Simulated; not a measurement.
# SiC (F-43m):H_C, thermodynamic levels from a 54-atom cell, part 2 of 2

Aim: at which Fermi levels does H_C in SiC (F-43m) change its charge? The model is a cell of 54 host atoms with 1 C taken out and 1 H put in.

Place-levels on r2SCAN runs: charge-transition levels and formation energies with image-charge correction and potential alignment at the atomic sites.

So far. Step 3 (place-levels, r2SCAN): Under r2SCAN the gap is 1.71 eV, (+4/+3) -0.02 (outside the gap) (with band filling), (+3/+1) 0.43, (+1/0) 1.62, (0/−1) 1.97 (outside the gap) (with band filling) eV.

### Step 3. place-levels, r2SCAN (continued)

Limit set by the element alone; other compounds of these elements are not counted. Chemical potentials from the elements' reference states: Si 0.00 eV, C -0.71 eV, H 0.00 eV. Formation energy by charge state (Si-rich; gap 1.71 eV):

| charge | at valence top (eV) | at conduction bottom (eV) | correction included (eV) |
| --- | --- | --- | --- |
| +4 | 1.92 | 8.77 | 0.95 |
| +3 | 1.90 | 7.03 | 1.33 |
| +1 | 2.76 | 4.47 | 0.06 |
| 0 | 4.38 | 4.38 | 0.00 |
| −1 | 6.35 | 4.64 | -0.01 |

Fermi level (eV), lowest formation energy (eV) and a bar from the least value:
```
     0.00       1.90 
     0.16       2.36 ######
     0.31       2.83 ###########
     0.47       3.22 ################
     0.62       3.38 ##################
     0.78       3.53 ####################
     0.93       3.69 ######################
     1.09       3.85 ########################
     1.25       4.00 #########################
     1.40       4.16 ###########################
     1.56       4.31 #############################
     1.71       4.38 ##############################
```

### Step 4. Placing the levels, PBEsol

PBEsol on the same structure is run to see how far the result rests on the functional, though not on the errors that semilocal functionals share.

qm1.pbesol/input.yaml reads:

```yaml
crystal:
  checkpoint: "../qm1.relax.run"
  host: checkpoint
total_charge: -1
basis:
  ecutwfc: 420
  xc_grid: 2
hamiltonian:
  xc: pbesol
kpoints:
  mp_grid: { grid: [2, 2, 2], shift: [0.5, 0.5, 0.5] }
scf:
  occupations: { method: fermi_dirac, width: 0.01 }
  max_iter: 80
output:
  forces: true
  eigenvalues: true
  charged_corrections:
    epsilon: 7.01
    static_epsilon: 10.34
    defect_position: [0.416667, 0.416667, 0.416667]
checkpoint:
  write: "../qm1.pbesol.run"
  compress: false
  write_wavefunctions: false
  write_every: 100000
```

Run time: 27 s. Hardware: 4 threads of Arm Neoverse V1, shared host; peak memory 1.9 GiB; 1.7 min of CPU time.

levels.pbesol.yaml reads:

```yaml
host:
  run: host.pbesol.run
  levels_from: { run: edges.pbesol.run }
states: [qm1.pbesol.run, q0_M1.pbesol.run, qp1.pbesol.run, qp3.pbesol.run, qp4_M1.pbesol.run, qm1_M2.pbesol.run]
geometry_from:
  qm1.pbesol.run: qm1.relax.run
  q0_M1.pbesol.run: q0_M1.relax.run
  qp1.pbesol.run: qp1.relax.run
  qp3.pbesol.run: qp3.relax.run
  qp4_M1.pbesol.run: qp4_M1.relax.run
  qm1_M2.pbesol.run: qm1_M2.relax.run
  host.pbesol.run: host.relax.run
chemical_potentials:
  C:
    energy: -246.667945
    dataset: <sha256 of the dataset>
  H:
    energy: -15.609288
    dataset: "<sha256 of the dataset>"
```

Started as:

```console
> dft place-levels levels.pbesol.yaml -- --threads 4 --pin off --max-ram 7536MiB
```

Numbers of over 12 decimals in the logs are rounded to 6 here.

Output:

```text
(+4/+3) 0.000 eV above the valence edge (-1.306 eV without the band-filling correction), 1.243 eV under the conduction edge
(+3/+1) 0.258 eV above the valence edge, 0.985 eV under the conduction edge
(+1/0) 1.401 eV above the valence edge (+1.418 eV without the band-filling correction), in the conduction band; not on the lower envelope
[...]
formation energy of charge +4: +2.423 eV with the Fermi level at the valence edge
formation energy of charge +3: +2.423 eV with the Fermi level at the valence edge
formation energy of charge +1: +2.940 eV with the Fermi level at the valence edge
formation energy of charge 0: +4.341 eV with the Fermi level at the valence edge
formation energy of charge -1: +5.694 eV with the Fermi level at the valence edge
  edges by pbesol of host.levels_from (edges.pbesol.run), its mesh sampled to repeats of 33.89 Å (the valence edge +0.096 eV and the conduction edge -0.480 eV from those of the host's own run), gap 1.243 eV; the host is sampled to repeats of 18.48 Å
[... the lines on each state left out ...]
```

The job ended after 0.41 s (4 threads).

Under PBEsol the gap is 1.24 eV, (+4/+3) 0.00 (with band filling), (+3/+1) 0.26, (+1/0) 1.40 (outside the gap) (with band filling), (0/−1) 1.35 (outside the gap) (with band filling) eV; the stage before (r2SCAN) gave a gap of 1.71 eV and levels within 0.62 eV of these.

### Step 5. Cost and result

Levels between neighbouring charges, in eV above each run's own valence top:

```csv
,gap (eV),(+4/+3),(+3/+1),(+1/0),(0/−1),CPU time a state at this stage (restarts are quicker than cold starts)
"r2SCAN, 2×2×2 shifted mesh",1.71,-0.02,0.43,1.62,1.97,2.5 min
"PBEsol on r2SCAN structures, 2×2×2 shifted mesh",1.24,0.00,0.26,1.40,1.35,2.6 min
```

### Step 6. Summary of results

```
gap of the host                                                          : 1.71 eV (r2SCAN)
level (plus 4/plus 3)                                                    : 0.02 eV below the valence top (-1.34 eV above the valence top without the band-filling term)
level (plus 3/plus 1)                                                    : 0.43 eV above the valence top
level (plus 1/0)                                                         : 1.62 eV above the valence top
level (0/minus 1)                                                        : 1.97 eV above the valence top, past the conduction bottom (2.32 eV above the valence top without the band-filling term)
lowest of the charges placed, just above the valence top (0.02 eV)       : +3
lowest of the charges placed, just below the conduction bottom (0.02 eV) : 0
lowest formation energy at mid-gap of the charges run, C-rich            : 4.32 eV
lowest formation energy at mid-gap of the charges run, Si-rich           : 3.61 eV
```

In words: Of the charges placed (−1, 0, +1, +3 and +4), the lowest changes at 0.43 eV (+3/+1) and 1.62 eV (+1/0) above the valence top, in a gap of 1.71 eV. (+3/+1) lies nearer to a band edge than the share of the finite-size correction in it (0.64 eV), and that correction holds for a localised charge alone. (+1/0) lies 0.09 eV from a band edge, less than the doubt on such levels. Charge +2 is missing from the list. States placed: +4 at 1 μB; +3 at 0 μB; +1 at 0 μB; 0 at 1 μB; −1 at 0 μB and 2 μB. Other spin states or structures, where not listed, weren't placed. The program finds carriers beyond a band edge of the host and adds a band-filling term at charge −1 (-0.35 eV) and +4 (-1.32 eV); steps to such a charge show no bound level, and a defect level inside a band would be read the same way. Corrections reach 2.3 eV, so the cell is small for these charges and their levels are rough. At charge −1, 0 and +1 the atom put in ends up to 1.0 Å from its starting place, so the name tells the start alone and the levels can join different sites. H is taken at its element; compounds, which aren't counted here, bound the chemical potentials and would shift these formation energies. Charge +2 was tried but is not among the states placed, since no run of it finished at this stage. The program doubts the alignment of potentials for at least one state, a sign that the cell is small. Limits: r2SCAN makes the gap too small and tends to spread out bound carriers.

Comparison with the measured values:

| quantity | measured | PBEsol | r2SCAN |
| --- | --- | --- | --- |
| band gap (least gap of the host) (eV) | 2.4 | 1.24 (-1.16 eV) | 1.71 (-0.69 eV) |

Measured values from pmc:7200658 (2020).

How well it matches: For the band gap, of the levels listed nearest comes r2SCAN (-0.69 eV, a clear miss) and farthest PBEsol (-1.16 eV, a clear miss). Local and semilocal functionals usually give gaps below the measured ones. Zero-point and thermal motion shift the measured gap.

[Logs are printed without paths, hosts, clocks, repeated set-up lines and the standing remarks that a program may print on its own settings, such as how far it seeks lower states.]

[Hosts, paths, dates, database ids (printed as entryN), source tags and the programs' standing remarks are cut or masked in the printed files.]

[Where a table of states has a column of steps, it counts the stored structures, which are thinned; the runs took as many ionic steps or more.]

[A defect's name tells the site on which it was built; relaxed atoms can leave that site.]

[For some hosts the program warned that the k-mesh of the response run may be too coarse for force constants and the static dielectric constant; such warnings are not shown here.]
